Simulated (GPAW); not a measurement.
# A GW chain in GPAW: BN (R3m)

Wanted: ground state, empty states, screening and self-energy for BN (R3m).

Program: GPAW 26.7.0. Level of theory: LDA and many-body steps on it, plane waves. Results are calculated unless marked as measured.

## (1) Set-up

It takes space group R3m (No. 160, trigonal). The conventional cell has a = 2.502 Å, b = 2.502 Å, c = 10.119 Å, α = 90.00°, β = 90.00°, γ = 120.00°. Nearest to B lie 3 N at 1.44 Å. Nearest to N lie 3 B at 1.44 Å. Farther neighbours and most contacts between anions are not listed.

The cell and positions are those that the Materials Project relaxed with its own functionals (PBE, PBE+U or r2SCAN), kept fixed. This is not the form that BN usually takes at ambient conditions.

## (2) Ground state

This step: GPAW 26.7.0; DFT, LDA, plane waves, PAW.

The ground-state density comes first.

File run.py:

```python
import json
import numpy as np
from gpaw.mpi import world
from ase import Atoms
from gpaw import GPAW, PW, FermiDirac

atoms = Atoms(['B', 'N'],
    cell=[[1.2511217832, 0.7223354983, 3.3729344033],
      [-1.2511217832, 0.7223354983, 3.3729344033],
      [0.0000000000, -1.4446709967, 3.3729344033]],
    scaled_positions=[[0.9996712000, 0.9996712000, 0.9996712000],
      [0.3327618000, 0.3327618000, 0.3327618000]],
    pbc=(True, True, True))
calc = GPAW(mode=PW(600),
    xc='LDA',
    kpts={'size': (10, 10, 10), 'gamma': True},
    occupations=FermiDirac(0.001),
    nbands=-7,
    convergence={'density': 1e-6, 'bands': -3},
    maxiter=100,
    txt='gs.txt')
atoms.calc = calc
res = {'energy': atoms.get_potential_energy()}
kpts = calc.get_ibz_k_points()
res['kpts'] = kpts
res['eigenvalues'] = [calc.get_eigenvalues(kpt=k) for k in range(len(kpts))]
res['n_electrons'] = calc.get_number_of_electrons()
calc.write('gs.gpw')

if world.rank == 0:
    with open('result.json', 'w') as f:
        json.dump(res, f, default=lambda x: x.tolist())
```

The run is started by

```bash
> mpirun -n 4 gpaw python run.py
```

Output:

```text
__  _  _
 | _ |_)|_||  |
 |__||  | ||/\| - 26.7.0

Input parameters:
  mode=PW(ecut=600.0),
  convergence={'density': 1e-06, 'bands': -3},
  kpts=MonkhorstPack(size=(10, 10, 10), gamma=True),
  maxiter=100,
  nbands=-7,
  occupations=Occupations(name='fermi-dirac', width=0.001, fixmagmom=False),
  xc=XC(name='LDA')
  [... matrices ...]
Diagonalizing LCAO Hamiltonian
Converting LCAO to pw mode

       B

       N

Atoms  # Å, Bohr magnetons
|   | symbol |         x |         y |         z |    initial magnetic moments |
| 0 |      B | -0.000000 | -0.000000 | 10.115476 | ( 0.0000,  0.0000,  0.0000) |
| 1 |      N |  0.000000 | -0.000000 |  3.367151 | ( 0.0000,  0.0000,  0.0000) |

Unit cell  # Å
| periodic |         x |         y |        z |  lengths |    angles |
|      yes |  1.251122 |  0.722335 | 3.372934 | 3.669300 | 39.871987 |
|      yes | -1.251122 |  0.722335 | 3.372934 | 3.669300 | 39.871987 |
|      yes |  0.000000 | -1.444671 | 3.372934 | 3.669300 | 39.871987 |

Number of symmetries: 6
Symmetry operations  # r_c * U_cc + t_c -> r_c
|   | kind |            matrix            |
| 0 |  E   |  1, 0, 0,  0, 1, 0,  0, 0, 1 |
| 1 |  σ   |  1, 0, 0,  0, 0, 1,  0, 1, 0 |
| 2 |  σ   |  0, 1, 0,  1, 0, 0,  0, 0, 1 |
| 3 |  C3  |  0, 1, 0,  0, 0, 1,  1, 0, 0 |
| 4 |  C3  |  0, 0, 1,  1, 0, 0,  0, 1, 0 |
| 5 |  σ   |  0, 0, 1,  0, 1, 0,  1, 0, 0 |

BZ-sampling:
  Number of BZ points: 1000
  Number of IBZ points: 116

  Monkhorst-Pack size: [10, 10, 10]
  Monkhorst-Pack shift: [0.05, 0.05, 0.05]

K-points  # in reciprocal-cell coordinates
|     |                                coordinates |     weight |
|   0 | (  0.00000000,   0.00000000,   0.00000000) | 0.00100000 |
|   1 | (  0.10000000,   0.00000000,  -0.10000000) | 0.00600000 |
|   2 | (  0.10000000,   0.00000000,   0.00000000) | 0.00600000 |
|   3 | (  0.10000000,   0.10000000,  -0.10000000) | 0.00600000 |
|   4 | (  0.10000000,   0.10000000,   0.00000000) | 0.00600000 |
|   5 | (  0.10000000,   0.10000000,   0.10000000) | 0.00200000 |
|   6 | (  0.20000000,  -0.10000000,  -0.10000000) | 0.00600000 |
|   7 | (  0.20000000,   0.00000000,  -0.20000000) | 0.00600000 |
|   8 | (  0.20000000,   0.00000000,  -0.10000000) | 0.01200000 |
|   9 | (  0.20000000,   0.00000000,   0.00000000) | 0.00600000 |
| ... |                                            |            |
| 115 | (  0.50000000,   0.50000000,   0.50000000) | 0.00100000 |

Plane wave coefficients: 624
Cutoff: 600.0 eV

Spin-components: 1 (collinear spins)
Bands:           11
Projectors:      10
Spin-degeneracy: 2
Datatype:        complex128

  Storage: CPU
  Wave functions: 12_147_520 bytes (3_036_880 per core)
  Projectors: 23_190_720 bytes (5_797_680 per core)
  [... matrices ...]
Parallelization:
  kpt:    4
  domain: 1
  band:   1

Density:
  Valence electrons: 8.0
  Components: 1
  Grid points: [21 21 21]
  Charge: 0.0  # |e|

Potential:
  Grid points: [21 21 21]

species:
  B:
    name:    Boron
    Z:       5.0
    valence: 3
    core:    2
    charge:  0.0  # [|e|]
    compensation charges:
      type: gauss
      rc: 0.20  # [Å]
      lmax: 2
    cutoffs:
      filter: 1.14  # [Å]
      core: 1.42  # [Å]
    projectors
    | kind |    occ | energy [eV] | rcut [Å] |
    |   2s |  2.000 |      -9.383 |    0.635 |
    |   2p |  1.000 |      -3.714 |    0.635 |
    |    s |        |      17.828 |    0.635 |
    |    p |        |      23.498 |    0.635 |
    |    d |        |       0.000 |    0.635 |

    Using partial waves for B as LCAO basis

  N:
    name:    Nitrogen
    Z:       7.0
    valence: 5
    core:    2
    charge:  0.0  # [|e|]
    compensation charges:
      type: gauss
      rc: 0.18  # [Å]
      lmax: 2
    cutoffs:
      filter: 1.11  # [Å]
      core: 0.96  # [Å]
    projectors
    | kind |    occ | energy [eV] | rcut [Å] |
    |   2s |  2.000 |     -18.420 |    0.603 |
    |   2p |  3.000 |      -7.237 |    0.529 |
    |    s |        |       8.791 |    0.603 |
    |    p |        |      19.974 |    0.529 |
    |    d |        |       0.000 |    0.577 |

    Using partial waves for N as LCAO basis

Reference energy: -2133.488728  # eV

eigensolver:
  PPCG
  Converge bands: -3
  niter=2

density mixing:
  MSR1-Mixer
  Pratt-step length: 0.05
  Maximum mixing coefficient: 0.75
  Old densities: 10
  SVD Regularization: 0.005
  Good broyden scale: 1.0
  Trust region scale: 1.0
  Backstep threshold: 4.0
  History deletion threshold: 6.0
  Fourier metric: weight=20.0, sigma=0.015

occupation numbers:
  Fermi-Dirac:
    width: 0.0010  # eV

poisson solver:
  ecut: 4800.0  # eV

xc functional:
  name: None

Initialization done in: 1.290 s

convergence criteria:
- Maximum integral of absolute [dens]ity change: 1e-06 electrons / valence electron
- Maximum [total energy] change in last 3 cyles: 0.0005 eV / valence electron
- Maximum integral of absolute [eigenst]ate change: 4e-08 eV^2 / valence electron
maximum number of iterations: 100

SCF iterations
|iter     |     time |      energy | eigst |  dens |
|iter:   1|  |  -20.870536 | +1.47 |       |
|iter:   2|  |  -20.534546 | +0.53 | -0.64 |
|iter:   3|  |  -19.206885 | -0.51 | -0.69 |
|iter:   4|  |  -19.172367 | -2.05 | -1.34 |
|iter:   5|  |  -19.168726 | -2.85 | -1.74 |
|iter:   6|  |  -19.168652c| -4.06 | -2.34 |
|iter:   7|  |  -19.168652c| -6.03 | -3.53 |
|iter:   8|  |  -19.168652c| -7.48c| -4.12 |
|iter:   9|  |  -19.168652c| -8.34c| -5.46 |
|iter:  10|  |  -19.168652c| -9.20c| -6.14c|

Converged in 10 steps
SCF loop duration: 6.451 s (0.645 s/step)
Energy contributions relative to reference atoms: (reference = -2133.488728)
  [... matrices ...]
Energy contributions:
  Kinetic:          16.961015
  Coulomb:         -16.928514
  Zero:             -0.004021
  External:          0.000000
  Xc:              -19.197131
  Entropy:          -0.000000
  Spinorbit:         0.000000
  ----------------------------
  Free energy:     -19.168652
  Extrapolated:    -19.168652

dipole moment: (0.000000, -0.000000, 13.603131)  # |e|*Ang

Fermi level: 4.432
Eigenvalues  # (at kpt = [0.000, 0.000, 0.000])
| band index |      eig [eV] | occ [0-2] |
|          0 |       -14.007 |     2.000 |
|          1 |        -0.622 |     2.000 |
|          2 |         2.299 |     2.000 |
|          3 |         2.299 |     2.000 |
|          4 |         8.429 |     0.000 |
|          5 |        15.162 |     0.000 |
|          6 |        15.162 |     0.000 |
|          7 |        16.568 |     0.000 |
|          8 |        18.376 |     0.000 |
|          9 |        29.239 |     0.000 |
|         10 |        31.028 |     0.000 |

Gap: 4.058 eV
Transition (v -> c):
  (s=0, k=22, n=3, [0.30, 0.00, -0.30]) -> (s=0, k=110, n=4, [0.50, 0.50, 0.00])
Direct/indirect transitions are different
Direct gap: 4.749 eV
Transition at: (s=0, k=22, n=3, [0.30, 0.00, -0.30])
# Writing to gs.gpw (mode='')
  [... matrices ...]
```

Wall time 9.4 s (4 MPI ranks of Arm Neoverse V1, shared host); peak memory 0.7 GiB; 37 s of CPU time.

Numbers from this step:

| Property | Result |
| --- | --- |
| total energy | -19.17 eV |
| gap | 4.058 eV |
| k of the valence top | 0.3, 0, -0.3 |
| k of the conduction bottom | 0.5, 0.5, 0 |
| least direct gap | 4.749 eV |

The gap is indirect, with the least direct gap 0.69 eV higher.

## (3) Bands along the symmetry lines

The cheap functional maps the bands first; the places of the edges decide which points the dearer methods must see.

File run.py:

```python
import json
import numpy as np
from gpaw.mpi import world
from gpaw import GPAW

path = [[0.000000, 0.000000, 0.000000],
    [-0.062500, -0.062500, -0.062500],
    [-0.125000, -0.125000, -0.125000],
    [-0.187500, -0.187500, -0.187500],
    [-0.250000, -0.250000, -0.250000],
    [-0.312500, -0.312500, -0.312500],
    [-0.375000, -0.375000, -0.375000],
    [-0.437500, -0.437500, -0.437500],
    [-0.500000, -0.500000, -0.500000],
    [-0.500000, -0.462155, -0.537845],
    [-0.500000, -0.424310, -0.575690],
    [-0.500000, -0.386466, -0.613534],
    [-0.500000, -0.348621, -0.651379],
    [-0.500000, -0.310776, -0.689224],
    [-0.500000, -0.272931, -0.727069],
    [-0.500000, -0.235087, -0.764913],
    [-0.500000, -0.197242, -0.802758],
    [-0.197242, 0.197242, -0.500000],
    [-0.172587, 0.172587, -0.500000],
    [-0.147931, 0.147931, -0.500000],
    [-0.123276, 0.123276, -0.500000],
    [-0.098621, 0.098621, -0.500000],
    [-0.073966, 0.073966, -0.500000],
    [-0.049310, 0.049310, -0.500000],
    [-0.024655, 0.024655, -0.500000],
    [0.000000, 0.000000, -0.500000],
    [0.000000, 0.000000, -0.437500],
    [0.000000, 0.000000, -0.375000],
    [0.000000, 0.000000, -0.312500],
    [0.000000, 0.000000, -0.250000],
    [0.000000, 0.000000, -0.187500],
    [0.000000, 0.000000, -0.125000],
    [0.000000, 0.000000, -0.062500],
    [0.000000, 0.000000, 0.000000],
    [0.000000, 0.043578, -0.043578],
    [0.000000, 0.087155, -0.087155],
    [0.000000, 0.130733, -0.130733],
    [0.000000, 0.174310, -0.174310],
    [0.000000, 0.217888, -0.217888],
    [0.000000, 0.261466, -0.261466],
    [0.000000, 0.305043, -0.305043],
    [-0.000000, 0.348621, -0.348621],
    [-0.348621, 0.000000, -0.651379],
    [-0.367543, 0.000000, -0.632457],
    [-0.386466, 0.000000, -0.613534],
    [-0.405388, 0.000000, -0.594612],
    [-0.424310, 0.000000, -0.575690],
    [-0.443233, 0.000000, -0.556767],
    [-0.462155, 0.000000, -0.537845],
    [-0.481078, 0.000000, -0.518922],
    [-0.500000, 0.000000, -0.500000],
    [-0.437500, 0.000000, -0.437500],
    [-0.375000, 0.000000, -0.375000],
    [-0.312500, 0.000000, -0.312500],
    [-0.250000, 0.000000, -0.250000],
    [-0.187500, 0.000000, -0.187500],
    [-0.125000, 0.000000, -0.125000],
    [-0.062500, 0.000000, -0.062500],
    [0.000000, 0.000000, 0.000000]]
calc = GPAW('gs.gpw').fixed_density(kpts=path,
    symmetry='off',
    nbands=14,
    convergence={'bands': 10},
    txt='bands.txt')
res = {}
kpts = calc.get_ibz_k_points()
res['kpts'] = kpts
res['eigenvalues'] = [calc.get_eigenvalues(kpt=k) for k in range(len(kpts))]
res['n_electrons'] = calc.get_number_of_electrons()

if world.rank == 0:
    with open('result.json', 'w') as f:
        json.dump(res, f, default=lambda x: x.tolist())
```

The run is started by

```bash
> mpirun -n 4 gpaw python run.py
```

Output:

```text
Diagonalizing LCAO Hamiltonian
Converting LCAO to pw mode
convergence criteria:
- Maximum integral of absolute [eigenst]ate change: 4e-08 eV^2 / valence electron
maximum number of iterations: 100

SCF iterations
|iter     |     time |      energy | eigst |  dens |
|iter:   1|  |             | +2.17 |       |
|iter:   2|  |             | +0.78 |       |
|iter:   3|  |             | -1.19 |       |
|iter:   4|  |             | -3.05 |       |
|iter:   5|  |             | -4.72 |       |
|iter:   6|  |             | -6.01 |       |
|iter:   7|  |             | -7.39 |       |
|iter:   8|  |             | -8.31c|       |
SCF steps: 8
  __  _  _
 | _ |_)|_||  |
 |__||  | ||/\| - 26.7.0

Input parameters:
  mode=PW(ecut=600.0),
  convergence={'bands': 10},
  gpts=array([21, 21, 21]),
  kpts=KPoints(kpts=array([[ 0.      ,  0.      ,  0.      ],
         [-0.0625  , -0.0625  , -0.0625  ],
         [-0.125   , -0.125   , -0.125   ],
         [-0.1875  , -0.1875  , -0.1875  ],
[...]
[-0.5     , -0.462155, -0.537845],
[...]
[-0.5     , -0.386466, -0.613534],
         [-0.5     , -0.348621, -0.651379],
[...]
[-0.5     , -0.197242, -0.802758],
         [-0.197242,  0.197242, -0.5     ],
         [-0.172587,  0.172587, -0.5     ],
         [-0.147931,  0.147931, -0.5     ],
         [-0.123276,  0.123276, -0.5     ],
         [-0.098621,  0.098621, -0.5     ],
         [-0.073966,  0.073966, -0.5     ],
[...]
[-0.024655,  0.024655, -0.5     ],
         [ 0.      ,  0.      , -0.5     ],
         [ 0.      ,  0.      , -0.4375  ],
         [ 0.      ,  0.      , -0.375   ],
[...]
[ 0.      ,  0.      ,  0.      ],
         [ 0.      ,  0.043578, -0.043578],
         [ 0.      ,  0.087155, -0.087155],
         [ 0.      ,  0.130733, -0.130733],
         [ 0.      ,  0.17431 , -0.17431 ],
         [ 0.      ,  0.217888, -0.217888],
         [ 0.      ,  0.261466, -0.261466],
         [ 0.      ,  0.305043, -0.305043],
         [-0.      ,  0.348621, -0.348621],
         [-0.348621,  0.      , -0.651379],
         [-0.367543,  0.      , -0.632457],
         [-0.386466,  0.      , -0.613534],
         [-0.405388,  0.      , -0.594612],
[...]
[-0.443233,  0.      , -0.556767],
         [-0.462155,  0.      , -0.537845],
         [-0.481078,  0.      , -0.518922],
[...]
[-0.125   ,  0.      , -0.125   ],
         [-0.0625  ,  0.      , -0.0625  ],
         [ 0.      ,  0.      ,  0.      ]])),
  maxiter=100,
  nbands=14,
  occupations=Occupations(name='fermi-dirac', width=0.001, fixmagmom=False),
  parallel={},
  symmetry=Symmetry(point_group=False, time_reversal=False),
  xc=XC(name='LDA')
```

It took 5.9 s on 4 MPI ranks; peak memory 0.72 GiB.

Numbers from this step:

| Property | Result |
| --- | --- |
| gap | 4.040 eV |
| k of the valence top | 0, 0.305, -0.305 |
| k of the conduction bottom | -0.5, 0, -0.5 |
| least direct gap | 4.590 eV |

The gap is 4.040 eV, −0.018 eV from the run before at this level.

Electronic bands along the path, in eV, zero at the top of the highest filled band; v1 is the highest filled band, c1 the lowest empty one:

```csv
point,v4,v3,v2,v1,c1,c2,c3,c4
Γ,-17.65,-4.26,-1.34,-1.34,4.79,11.52,11.52,12.93
halfway,-17.51,-5.40,-1.35,-1.35,7.11,11.49,11.49,12.74
T,-17.37,-6.30,-1.36,-1.36,9.78,11.45,11.45,12.26
halfway,-16.13,-5.01,-4.48,-3.60,8.37,11.92,13.22,14.49
H2,-13.87,-8.03,-6.87,-0.44,4.63,12.06,13.83,15.73
jump to H0,-13.87,-8.03,-6.87,-0.44,4.63,12.06,13.83,15.73
halfway,-14.09,-8.53,-5.85,-0.23,4.93,11.50,13.47,14.15
L,-14.43,-8.95,-4.13,-0.66,5.08,9.83,12.66,14.63
halfway,-16.46,-5.10,-2.96,-2.96,6.84,9.53,11.25,15.99
Γ,-17.65,-4.26,-1.34,-1.34,4.79,11.52,11.52,12.93
halfway,-15.97,-5.74,-4.11,-2.20,7.52,8.24,12.56,14.99
S0,-13.81,-8.03,-7.03,-0.17,4.45,11.99,13.58,16.11
jump to S2,-13.81,-8.03,-7.03,-0.17,4.45,11.99,13.58,16.11
halfway,-14.16,-8.58,-5.33,-0.91,4.21,11.42,13.38,16.64
F,-14.36,-8.82,-4.19,-1.26,4.04,9.84,13.83,17.14
halfway,-16.41,-5.06,-3.34,-2.99,7.30,9.51,11.26,15.95
Γ,-17.65,-4.26,-1.34,-1.34,4.79,11.52,11.52,12.93
```

The electronic bands as a text plot (rows in eV, shown from -8.0 to 10.0 only; labels by their first letter):

```
    9.7 |     ++++           +++  ++       +          +++++++
    8.9 |    +    +             ++            +
    8.2 |   +      +                        ++
    7.4 |           +            +          ++             ++
    6.7 |                       + ++       +  +           +  +
    5.9 |  +         +              +     +              +    +
    5.2 |++           ++   +++++     +++++     +               ++
    4.4 |               +++                     +++++++++
    3.7 |
    2.9 |
    2.1 |
    1.4 |
    0.6 |
   -0.1 |               ****                   ****
   -0.9 |                   ****                   ****
   -1.6 |********     **        *    *****    *        **     ***
   -2.4 |        **  *           *  **    * **           *   **
   -3.1 |                        ***      **              ***
   -3.9 |         ***         ***   *** *** **         ***   ***
   -4.6 |**        **       **         *   *         **         *
   -5.4 |  *      ** *            **        ***            **
   -6.1 |   ******  * **  **     *             *   **     *
   -6.9 |            *  **                    * ***
   -7.6 |             **        *              *         *
         Γ    T        H|H    L        Γ         S|S   F        Γ
```

## (4) Empty states on the mesh, 6×6×6 mesh, 51 bands

The sums over transitions need many empty states on a uniform mesh; this step solves for them.

File run.py:

```python
import json
import numpy as np
from gpaw.mpi import world
from gpaw import GPAW

calc = GPAW('gs.gpw').fixed_density(kpts={'size': (6, 6, 6), 'gamma': True},
    parallel={'domain': 1, 'band': 1},
    txt='nscf.txt')
calc.diagonalize_full_hamiltonian(nbands=51)
calc.write('full.gpw', mode='all')
res = {}
kpts = calc.get_ibz_k_points()
res['kpts'] = kpts
res['eigenvalues'] = [calc.get_eigenvalues(kpt=k) for k in range(len(kpts))]
res['n_electrons'] = calc.get_number_of_electrons()

if world.rank == 0:
    with open('result.json', 'w') as f:
        json.dump(res, f, default=lambda x: x.tolist())
```

The run is started by

```bash
> mpirun -n 4 gpaw python run.py
```

Output:

```text
Diagonalizing LCAO Hamiltonian
Converting LCAO to pw mode
convergence criteria:
- Maximum integral of absolute [eigenst]ate change: 4e-08 eV^2 / valence electron
maximum number of iterations: 100

SCF iterations
|iter     |     time |      energy | eigst |  dens |
|iter:   1|  |             | +1.66 |       |
|iter:   2|  |             | +0.62 |       |
|iter:   3|  |             | -1.12 |       |
|iter:   4|  |             | -2.67 |       |
|iter:   5|  |             | -4.16 |       |
|iter:   6|  |             | -5.46 |       |
|iter:   7|  |             | -6.79 |       |
|iter:   8|  |             | -7.79c|       |
SCF steps: 8
  __  _  _
 | _ |_)|_||  |
 |__||  | ||/\| - 26.7.0

Input parameters:
  mode=PW(ecut=600.0),
  convergence={'density': 1e-06, 'bands': -3},
  gpts=array([21, 21, 21]),
  kpts=MonkhorstPack(size=(6, 6, 6), gamma=True),
  maxiter=100,
  nbands=11,
  occupations=Occupations(name='fermi-dirac', width=0.001, fixmagmom=False),
  parallel={'domain': 1, 'band': 1},
  xc=XC(name='LDA')
Matrix size: 619x619
# Writing to full.gpw (mode='all')
  [... matrices ...]

timing:  # [seconds]
  Total: 3.658  # ━━━━━━━━━━━━━━━━━━━━━━━━━━━━━━━━━━━━━━━━━━━━━━━━━━━━━━━━━━━
```

It took 7.6 s on 4 MPI ranks; peak memory 0.87 GiB; 30 s of CPU time.

Numbers from this step:

```yaml
gap: 4.095 eV
k_of_the_valence_top: 0.3333, 0, -0.3333
k_of_the_conduction_bottom: 0.5, 0.5, 0
least_direct_gap: 4.555 eV
k_points_computed: 32
lowest_point_of_the_top_converged_band_above_the_valence_top: 96.6604 eV
```

On this mesh the gap is 4.095 eV. The earlier step found 4.058 eV, so this mesh misses an edge.

(Part 1 of 2 ends here.)

[Paths, hosts, dates, memory and timing lines, banners, echoed tables and standing remarks are left out of the program output.]

[Logs are printed without paths, hosts, clocks, repeated set-up lines and the standing remarks that a program may print on its own settings, such as how far it seeks lower states.]

[Runs of the session that timed out or met a known fault of the program may be left out.]

[Hosts, paths, dates, database ids (printed as entryN), source tags and the programs' standing remarks are cut or masked in the printed files.]
